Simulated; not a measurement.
**GaP: band edges against volume**

How do the gap and the masses of GaP follow its volume? The cell was relaxed beforehand at this level; its volume lies 0.1 % over that of the starting entry.

Main program and level: unnamed code; DFT r2SCAN, spin-orbit coupling, plane waves, PAW; PAW set soft_1.

### 1. Set-up

Symmetry: F-43m, No. 216, cubic system. The conventional cell has a = 5.451 Å, b = 5.451 Å, c = 5.451 Å, α = 90.00°, β = 90.00°, γ = 90.00°. Nearest to Ga lie 4 P at 2.36 Å. Nearest to P lie 4 Ga at 2.36 Å. Farther neighbours are not listed.

Coordinates:

```cif
data_structure
_symmetry_space_group_name_H-M 'P 1'
_symmetry_Int_Tables_number 1
_cell_length_a 3.8541
_cell_length_b 3.8541
_cell_length_c 3.8541
_cell_angle_alpha 60.000
_cell_angle_beta 60.000
_cell_angle_gamma 60.000
_cell_volume 40.48
loop_
_atom_site_label
_atom_site_type_symbol
_atom_site_fract_x
_atom_site_fract_y
_atom_site_fract_z
_atom_site_occupancy
Ga1 Ga 0.00000 0.00000 0.00000 1
P2 P 0.75000 0.75000 0.75000 1
```

### 2. Tighter thresholds

The runs that follow take small differences, which need a base closer to rest than an ordinary relaxation gives.

input.yaml reads:

```yaml
crystal:
  lattice:
    - [0.0, 2.72525, 2.72525]
    - [2.72525, 0.0, 2.72525]
    - [2.72525, 2.72525, 0.0]
  atoms:
    - { symbol: Ga, position: [0.0, 0.0, 0.0] }
    - { symbol: P, position: [0.75, 0.75, 0.75] }
kpoints:
  mp_grid: { grid: [8, 8, 8] }
hamiltonian:
  xc: r2scan
  pseudopotentials: { kind: paw_fr, paw: { folder: soft_1 } }
scf:
  occupations: { method: fixed }
output:
  forces: true
  stress: true
  eigenvalues: true
magnetization:
  noncollinear: true
  spin_orbit: true
relax:
  adjacent_minimum: "off"
  f_tol: 0.001
  max_steps: 60
  cell: { stress_tol: 0.01 }
```

Run with:

```console
$ dft run input.yaml --threads 4 --pin off --max-ram 9216MiB --backend cpu --events-out ev --progress --plain --runs-dir out
```

Numbers of over 12 decimals in the logs are rounded to 6 here.

The program printed:

```text
Engine: dft, x86_64-unknown-linux-gnu
Pseudopotentials: kind: paw_fr
Pseudopotential: Ga, paw, valence charge 13, recommended cutoff 500 eV (meta_gga), soft_1/Ga.paw
Pseudopotential: P, paw, valence charge 5, recommended cutoff 500 eV (meta_gga), soft_1/P.paw
Functional definition: r2SCAN
  parameter k0 = 0.174
  parameter k1 = 0.065
  parameter a1 = 4.9479
[...]
F+E_penalty+E_count = -4547.77506793 eV   max|allowed force component| = 4.163e-17 eV/Å   (the final SCF, on the basis selected at the relaxed cell)
  cell:  # Å, volume = 40.5030 Å³
    - [0, 2.725749, 2.725749]
    - [2.725749, 0, 2.725749]
    - [2.725749, 2.725749, 0]
  atoms:
    - { symbol: Ga, position: [0, 0, 0] }
    - { symbol: P, position: [0.750000, 0.750000, 0.750000] }
[key lines of the parts left out:]
SCF converged after 5 iterations
Magnetization: |M| = 0.0000 μB,  M = (+0.0000, +0.0000, +0.0000) μB
Free energy (F): -4547.775068 eV
Fermi energy:    6.903408 eV
P = ⅓ Tr σ = 0.0001 GPa (0.001 kbar)
```

Elapsed: 40 s, on 4 threads of Intel Xeon at 2.50GHz (Skylake/Cascade Lake), shared host; peak memory 0.66 GiB; 2.1 min of CPU time.

Little changed from the start: no atom moved by 0.005 Å and no cell edge by 0.1 %.

This step gave:

```yaml
free_energy: -4547.7751 eV
pressure: 5.39e-5 GPa
energy_per_atom: -2273.8875 eV
volume_per_atom: 20.25 Å³/atom
vbm_k: 0, 0, 0
cbm_k: 0, 0.375, 0.375
gap_on_the_ground_state_mesh: 1.870 eV
direct_gap_on_the_ground_state_mesh: 2.336 eV
```

### 3. Cell, V/V0 = 1

A self-consistent run at this geometry gives its density, potential and energy.

The unstrained member of the series.

input.yaml, the sections that differ from step 2:

```yaml
crystal:
  lattice:
    - [0.0, 2.7257486371, 2.7257486371]
    - [2.7257486371, 0.0, 2.7257486371]
    - [2.7257486371, 2.7257486371, 0.0]
  atoms:
    - { symbol: Ga, position: [0.0, 0.0, 0.0] }
    - { symbol: P, position: [0.75, 0.75, 0.75] }
scf:
  occupations: { method: gaussian, width: 0.02 }
# kpoints, hamiltonian, output, magnetization: as in step 2
# relax: removed
```

The program printed:

```text
[...]
Crystal: 2 atoms, lattice volume = 40.503 Å³
Basis set: ecut = 500 eV, 965 PW (Γ), exchange–correlation on 120×120×120 points (64 copies of the dense FFT grid, shifted against one another)
Bands: 26, of which v1, the nominal top of the filled ones, is band 18 counted from 1 (17 counted from 0)
[...]
k-point 0: bands = [... 14 lower, 6.9034, 6.9034, 6.9034, 6.9034, 9.2394, 9.2394, 10.9404, 10.9404, ... 4 higher]
  k-point 1: bands = [... 14 lower, 6.6090, 6.6090, 6.6643, 6.6681, 9.7679, 9.7679, 11.3561, 11.3561, ... 4 higher]
  k-point 2: bands = [... 14 lower, 6.1534, 6.1534, 6.2138, 6.2184, 9.4215, 9.4215, 11.8997, 11.8997, ... 4 higher]
  k-point 28: bands = [... 14 lower, 3.1578, 3.1751, 3.3135, 3.3621, 11.9078, 11.9112, 12.1583, 12.1849, ... 4 higher]
[key lines of the parts left out:]
SCF converged after 7 iterations
Magnetization: |M| = 0.0000 μB,  M = (+0.0000, +0.0000, +0.0000) μB
Free energy (F): -4547.775068 eV
Fermi energy:    7.838434 eV
P = ⅓ Tr σ = -0.0001 GPa (-0.001 kbar)
```

It took 9.7 s on 4 threads; peak memory 0.64 GiB.

The pressure is 0.00 GPa.

The run ends at a pressure of 0.00 GPa.

### 4. Band edges, V/V0 = 1

The curvature is taken from levels at small steps around each extremum, in 13 directions and at two step lengths.

input.yaml, the sections that differ from step 3:

```yaml
scf:
  occupations: { method: gaussian, width: 0.01 }
  n_extra_bands: 16
output:
  eigenvalues: true
  eigenstates:
    kpoints:
      - [0.0, 0.426507558, 0.426507558]
      - [0.0, 0.429978088, 0.429978088]
      - [0.003470531, 0.426507558, 0.429978088]
      - [0.003470531, 0.429978088, 0.426507558]
      - [0.002454036, 0.428961593, 0.431415629]
      - [-0.002454036, 0.428961593, 0.426507558]
      - [0.002454036, 0.431415629, 0.428961593]
      - [-0.002454036, 0.426507558, 0.428961593]
      [... 204 more points cut here ...]
checkpoint:
  read: start.run
  write: ck
  compress: false
  write_wavefunctions: false
  write_every: 100000
# crystal, kpoints, hamiltonian, magnetization: as in step 3
```

The program printed:

```text
[...]
Crystal: 2 atoms, lattice volume = 40.503 Å³
Basis set: ecut = 500 eV, 965 PW (Γ), exchange–correlation on 120×120×120 points (64 copies of the dense FFT grid, shifted against one another)
Bands: 34, of which v1, the nominal top of the filled ones, is band 18 counted from 1 (17 counted from 0)
Symmetry: 24 space group operations + 24 with time reversal
[...]
k-point 0: bands = [... 14 lower, 6.9034, 6.9034, 6.9034, 6.9034, 9.2395, 9.2395, 10.9404, 10.9404, ... 12 higher]
  k-point 1: bands = [... 14 lower, 6.6090, 6.6090, 6.6644, 6.6681, 9.7680, 9.7680, 11.3561, 11.3561, ... 12 higher]
  k-point 2: bands = [... 14 lower, 6.1534, 6.1534, 6.2139, 6.2184, 9.4215, 9.4215, 11.8998, 11.8998, ... 12 higher]
  k-point 28: bands = [... 14 lower, 3.1578, 3.1751, 3.3135, 3.3622, 11.9078, 11.9112, 12.1583, 12.1849, ... 12 higher]
[key lines of the parts left out:]
SCF converged after 3 iterations
Magnetization: |M| = 0.0000 μB,  M = (+0.0000, +0.0000, +0.0000) μB
Free energy (F): -4547.775068 eV
Fermi energy:    7.838549 eV
```

Run time: 42 s. Hardware: 4 threads; peak memory 0.73 GiB; 2.5 min of CPU time.

Principal masses from central differences at 0.008 and 0.03 1/Å; none where several bands meet, where no mass tensor could be fitted or where the gap at the point is too small for a parabola. Band extrema:

| band | point | k1 | k2 | k3 | valleys in the zone | degeneracy | E - E_VBM (eV) | direct gap there (eV) | m1 (m_e) | m2 (m_e) | m3 (m_e) | DOS mass of one valley (m_e) | conductivity mass (m_e) | non-parabolicity (1/eV) |
| --- | --- | --- | --- | --- | --- | --- | --- | --- | --- | --- | --- | --- | --- | --- |
| conduction | Γ-X 0.85 | 0 | 0.4265 | 0.4265 | 6 | 2 | 1.819 | 4.541 | 0.226 | 0.226 | 1.03 | 0.375 | 0.305 | - |
| conduction | L | 0 | 0 | -0.5 | 4 | 2 | 2.017 | 3.181 | 0.139 | 0.139 | 1.7 | 0.321 | 0.201 | - |
| conduction | Γ | 0 | 0 | 0 | 1 | 2 | 2.336 | 2.336 | 0.132 | 0.132 | 0.132 | 0.132 | 0.132 | - |
| valence | Γ | 0 | 0 | 0 | 1 | 4 | 0 | 2.336 | - | - | - | - | - | - |

The gap is 1.819 eV.

### 5. Cell, V/V0 = 0.98

The volume is imposed; shape and ions relax where symmetry leaves them free.

The cell differs from the one that the last finished run ended in (a 3.855 → 3.829 Å, b 3.855 → 3.829 Å, c 3.855 → 3.829 Å).

input.yaml, the sections that differ from step 4:

```yaml
crystal:
  lattice:
    - [0.0, 2.7074544708, 2.7074544708]
    - [2.7074544708, 0.0, 2.7074544708]
    - [2.7074544708, 2.7074544708, 0.0]
  atoms:
    - { symbol: Ga, position: [0.0, 0.0, 0.0] }
    - { symbol: P, position: [0.75, 0.75, 0.75] }
scf:
  occupations: { method: gaussian, width: 0.02 }
output:
  forces: true
  stress: true
  eigenvalues: true
# kpoints, hamiltonian, magnetization: as in step 4
# checkpoint: removed
```

The program printed:

```text
[...]
Crystal: 2 atoms, lattice volume = 39.693 Å³
Basis set: ecut = 500 eV, 965 PW (Γ), exchange–correlation on 120×120×120 points (64 copies of the dense FFT grid, shifted against one another)
Bands: 26, of which v1, the nominal top of the filled ones, is band 18 counted from 1 (17 counted from 0)
[...]
k-point 1: bands = [... 14 lower, 6.8597, 6.8597, 6.9156, 6.9195, 10.1413, 10.1413, 11.6186, 11.6186, ... 4 higher]
  k-point 2: bands = [... 14 lower, 6.3916, 6.3916, 6.4527, 6.4575, 9.7543, 9.7543, 12.1677, 12.1677, ... 4 higher]
  k-point 28: bands = [... 14 lower, 3.3172, 3.3344, 3.4706, 3.5201, 12.1721, 12.1760, 12.5078, 12.5341, ... 4 higher]
[key lines of the parts left out:]
SCF converged after 7 iterations
Magnetization: |M| = 0.0000 μB,  M = (+0.0000, +0.0000, +0.0000) μB
Free energy (F): -4547.770460 eV
Fermi energy:    8.081610 eV
P = ⅓ Tr σ = 1.8554 GPa (18.554 kbar)
```

Run time: 12 s. Hardware: 4 threads; peak memory 0.62 GiB; 33 s of CPU time.

The pressure is 1.86 GPa.

The run ends at a pressure of 1.86 GPa.

### 6. Band edges, V/V0 = 0.98

input.yaml, the sections that differ from step 5:

```yaml
scf:
  occupations: { method: gaussian, width: 0.01 }
  n_extra_bands: 16
output:
  eigenvalues: true
  eigenstates:
    kpoints:
      - [0.0, 0.428013604, 0.428013604]
      - [0.0, 0.431460842, 0.431460842]
      - [0.003447238, 0.428013604, 0.431460842]
      - [0.003447238, 0.431460842, 0.428013604]
      - [0.002437565, 0.430451169, 0.432888735]
      - [-0.002437565, 0.430451169, 0.428013604]
      - [0.002437565, 0.432888735, 0.430451169]
      - [-0.002437565, 0.428013604, 0.430451169]
      [... 204 more points cut here ...]
checkpoint:
  read: start.run
  write: ck
  compress: false
  write_wavefunctions: false
  write_every: 100000
# crystal, kpoints, hamiltonian, magnetization: as in step 5
```

The program printed:

```text
[...]
Crystal: 2 atoms, lattice volume = 39.693 Å³
Basis set: ecut = 500 eV, 965 PW (Γ), exchange–correlation on 120×120×120 points (64 copies of the dense FFT grid, shifted against one another)
Bands: 34, of which v1, the nominal top of the filled ones, is band 18 counted from 1 (17 counted from 0)
Symmetry: 24 space group operations + 24 with time reversal
[...]
k-point 0: bands = [... 14 lower, 7.1625, 7.1625, 7.1625, 7.1625, 9.6779, 9.6779, 11.1917, 11.1917, ... 12 higher]
  k-point 1: bands = [... 14 lower, 6.8598, 6.8598, 6.9157, 6.9195, 10.1413, 10.1413, 11.6186, 11.6186, ... 12 higher]
  k-point 2: bands = [... 14 lower, 6.3917, 6.3917, 6.4528, 6.4575, 9.7543, 9.7543, 12.1677, 12.1677, ... 12 higher]
  k-point 28: bands = [... 14 lower, 3.3173, 3.3345, 3.4707, 3.5201, 12.1722, 12.1761, 12.5078, 12.5342, ... 12 higher]
[key lines of the parts left out:]
SCF converged after 3 iterations
Magnetization: |M| = 0.0000 μB,  M = (+0.0000, +0.0000, +0.0000) μB
Free energy (F): -4547.770460 eV
Fermi energy:    8.081722 eV
```

The job ended after 39 s (4 threads; peak memory 0.72 GiB; 2.4 min of CPU time).

Principal masses from central differences at 0.008 and 0.03 1/Å; none where several bands meet, where no mass tensor could be fitted or where the gap at the point is too small for a parabola. Band extrema:

| band | point | k1 | k2 | k3 | valleys in the zone | degeneracy | E - E_VBM (eV) | direct gap there (eV) | m1 (m_e) | m2 (m_e) | m3 (m_e) | DOS mass of one valley (m_e) | conductivity mass (m_e) | non-parabolicity (1/eV) |
| --- | --- | --- | --- | --- | --- | --- | --- | --- | --- | --- | --- | --- | --- | --- |
| conduction | Γ-X 0.86 | 0 | 0.428 | 0.428 | 6 | 2 | 1.784 | 4.582 | 0.224 | 0.224 | 1.06 | 0.377 | 0.304 | - |
| conduction | L | 0 | 0.5 | 0 | 4 | 2 | 2.083 | 3.278 | 0.141 | 0.141 | 1.78 | 0.328 | 0.203 | - |
| conduction | Γ | 0 | 0 | 0 | 1 | 2 | 2.515 | 2.515 | 0.14 | 0.14 | 0.14 | 0.14 | 0.14 | - |
| valence | Γ | 0 | 0 | 0 | 1 | 4 | 0 | 2.515 | - | - | - | - | - | - |

The gap is 1.784 eV, -35 meV against the first member of the series.

### 7. Cell, V/V0 = 1.02

The cell differs from the one that the last finished run ended in (a 3.829 → 3.880 Å, b 3.829 → 3.880 Å, c 3.829 → 3.880 Å).

input.yaml, the sections that differ from step 6:

```yaml
crystal:
  lattice:
    - [0.0, 2.7438004786, 2.7438004786]
    - [2.7438004786, 0.0, 2.7438004786]
    - [2.7438004786, 2.7438004786, 0.0]
  atoms:
    - { symbol: Ga, position: [0.0, 0.0, 0.0] }
    - { symbol: P, position: [0.75, 0.75, 0.75] }
scf:
  occupations: { method: gaussian, width: 0.02 }
output:
  forces: true
  stress: true
  eigenvalues: true
# kpoints, hamiltonian, magnetization: as in step 6
# checkpoint: removed
```

The program printed:

```text
[...]
Crystal: 2 atoms, lattice volume = 41.313 Å³
Basis set: ecut = 500 eV, 1067 PW (Γ), exchange–correlation on 120×120×120 points (64 copies of the dense FFT grid, shifted against one another)
Bands: 26, of which v1, the nominal top of the filled ones, is band 18 counted from 1 (17 counted from 0)
[...]
k-point 0: bands = [... 14 lower, 6.6548, 6.6548, 6.6548, 6.6548, 8.8166, 8.8166, 10.6978, 10.6978, ... 4 higher]
  k-point 1: bands = [... 14 lower, 6.3684, 6.3684, 6.4233, 6.4268, 9.4041, 9.4041, 11.1027, 11.1027, ... 4 higher]
  k-point 2: bands = [... 14 lower, 5.9247, 5.9247, 5.9845, 5.9889, 9.0994, 9.0994, 11.6412, 11.6412, ... 4 higher]
  k-point 28: bands = [... 14 lower, 3.0046, 3.0221, 3.1624, 3.2102, 11.6531, 11.6562, 11.8202, 11.8468, ... 4 higher]
[key lines of the parts left out:]
SCF converged after 7 iterations
Magnetization: |M| = 0.0000 μB,  M = (+0.0000, +0.0000, +0.0000) μB
Free energy (F): -4547.770783 eV
Fermi energy:    7.604463 eV
P = ⅓ Tr σ = -1.6656 GPa (-16.656 kbar)
```

Elapsed: 9.9 s, on 4 threads; peak memory 0.64 GiB.

The pressure is -1.67 GPa.

The run ends at a pressure of -1.67 GPa.

### 8. Band edges, V/V0 = 1.02

input.yaml, the sections that differ from step 7:

```yaml
scf:
  occupations: { method: gaussian, width: 0.01 }
  n_extra_bands: 16
output:
  eigenvalues: true
  eigenstates:
    kpoints:
      - [0.0, 0.424797257, 0.424797257]
      - [0.0, 0.428290772, 0.428290772]
      - [0.003493515, 0.424797257, 0.428290772]
      - [0.003493515, 0.428290772, 0.424797257]
      - [0.002470288, 0.427267546, 0.429737834]
      - [-0.002470288, 0.427267546, 0.424797257]
      - [0.002470288, 0.429737834, 0.427267546]
      - [-0.002470288, 0.424797257, 0.427267546]
      [... 204 more points cut here ...]
checkpoint:
  read: start.run
  write: ck
  compress: false
  write_wavefunctions: false
  write_every: 100000
# crystal, kpoints, hamiltonian, magnetization: as in step 7
```

The program printed:

```text
[...]
Crystal: 2 atoms, lattice volume = 41.313 Å³
Basis set: ecut = 500 eV, 1067 PW (Γ), exchange–correlation on 120×120×120 points (64 copies of the dense FFT grid, shifted against one another)
Bands: 34, of which v1, the nominal top of the filled ones, is band 18 counted from 1 (17 counted from 0)
Symmetry: 24 space group operations + 24 with time reversal
[...]
k-point 0: bands = [... 14 lower, 6.6549, 6.6549, 6.6549, 6.6549, 8.8166, 8.8166, 10.6978, 10.6978, ... 12 higher]
  k-point 1: bands = [... 14 lower, 6.3684, 6.3684, 6.4233, 6.4269, 9.4042, 9.4042, 11.1027, 11.1027, ... 12 higher]
  k-point 2: bands = [... 14 lower, 5.9248, 5.9248, 5.9846, 5.9889, 9.0994, 9.0994, 11.6412, 11.6412, ... 12 higher]
  k-point 28: bands = [... 14 lower, 3.0047, 3.0221, 3.1624, 3.2102, 11.6531, 11.6562, 11.8203, 11.8468, ... 12 higher]
[key lines of the parts left out:]
SCF converged after 3 iterations
Magnetization: |M| = 0.0000 μB,  M = (+0.0000, +0.0000, +0.0000) μB
Free energy (F): -4547.770783 eV
Fermi energy:    7.604574 eV
```

Elapsed: 39 s, on 4 threads; peak memory 0.74 GiB; 2.4 min of CPU time.

Principal masses from central differences at 0.008 and 0.03 1/Å; none where several bands meet, where no mass tensor could be fitted or where the gap at the point is too small for a parabola. Band extrema:

| band | point | k1 | k2 | k3 | valleys in the zone | degeneracy | E - E_VBM (eV) | direct gap there (eV) | m1 (m_e) | m2 (m_e) | m3 (m_e) | DOS mass of one valley (m_e) | conductivity mass (m_e) | non-parabolicity (1/eV) |
| --- | --- | --- | --- | --- | --- | --- | --- | --- | --- | --- | --- | --- | --- | --- |
| conduction | Γ-X 0.85 | 0 | 0.4248 | 0.4248 | 6 | 2 | 1.851 | 4.5 | 0.227 | 0.227 | 1 | 0.373 | 0.306 | - |
| conduction | L | 0 | 0.5 | 0 | 4 | 2 | 1.952 | 3.087 | 0.139 | 0.139 | 1.75 | 0.323 | 0.2 | - |
| conduction | Γ | 0 | 0 | 0 | 1 | 2 | 2.162 | 2.162 | 0.124 | 0.124 | 0.124 | 0.124 | 0.124 | - |
| valence | Γ | 0 | 0 | 0 | 1 | 4 | 0 | 2.162 | - | - | - | - | - | - |

The gap is 1.851 eV, +32 meV against the first member of the series.

### 9. Cell, V/V0 = 0.96

The cell differs from the one that the last finished run ended in (a 3.880 → 3.803 Å, b 3.880 → 3.803 Å, c 3.880 → 3.803 Å).

input.yaml, the sections that differ from step 8:

```yaml
crystal:
  lattice:
    - [0.0, 2.6889096801, 2.6889096801]
    - [2.6889096801, 0.0, 2.6889096801]
    - [2.6889096801, 2.6889096801, 0.0]
  atoms:
    - { symbol: Ga, position: [0.0, 0.0, 0.0] }
    - { symbol: P, position: [0.75, 0.75, 0.75] }
scf:
  occupations: { method: gaussian, width: 0.02 }
output:
  forces: true
  stress: true
  eigenvalues: true
# kpoints, hamiltonian, magnetization: as in step 8
# checkpoint: removed
```

The program printed:

```text
[...]
Crystal: 2 atoms, lattice volume = 38.883 Å³
Basis set: ecut = 500 eV, 965 PW (Γ), exchange–correlation on 120×120×120 points (64 copies of the dense FFT grid, shifted against one another)
Bands: 26, of which v1, the nominal top of the filled ones, is band 18 counted from 1 (17 counted from 0)
[...]
k-point 1: bands = [... 14 lower, 7.1214, 7.1214, 7.1778, 7.1818, 10.5238, 10.5238, 11.8909, 11.8909, ... 4 higher]
  k-point 2: bands = [... 14 lower, 6.6401, 6.6401, 6.7020, 6.7069, 10.0986, 10.0986, 12.4456, 12.4456, ... 4 higher]
  k-point 28: bands = [... 14 lower, 3.4835, 3.5006, 3.6341, 3.6844, 12.4470, 12.4514, 12.8692, 12.8953, ... 4 higher]
[key lines of the parts left out:]
SCF converged after 7 iterations
Magnetization: |M| = 0.0000 μB,  M = (+0.0000, +0.0000, +0.0000) μB
Free energy (F): -4547.755951 eV
Fermi energy:    8.331011 eV
P = ⅓ Tr σ = 3.9218 GPa (39.218 kbar)
```

It took 9.8 s on 4 threads; peak memory 0.62 GiB.

The pressure is 3.92 GPa.

The run ends at a pressure of 3.92 GPa.

(Continued in part 2 of 3.)

[Launcher and loader lines and one remark on files are left out of these logs.]

[Logs are printed without paths, hosts, clocks, repeated set-up lines and the standing remarks that a program may print on its own settings, such as how far it seeks lower states.]

[Hosts, paths, dates, database ids (printed as entryN), source tags and the programs' standing remarks are cut or masked in the printed files.]
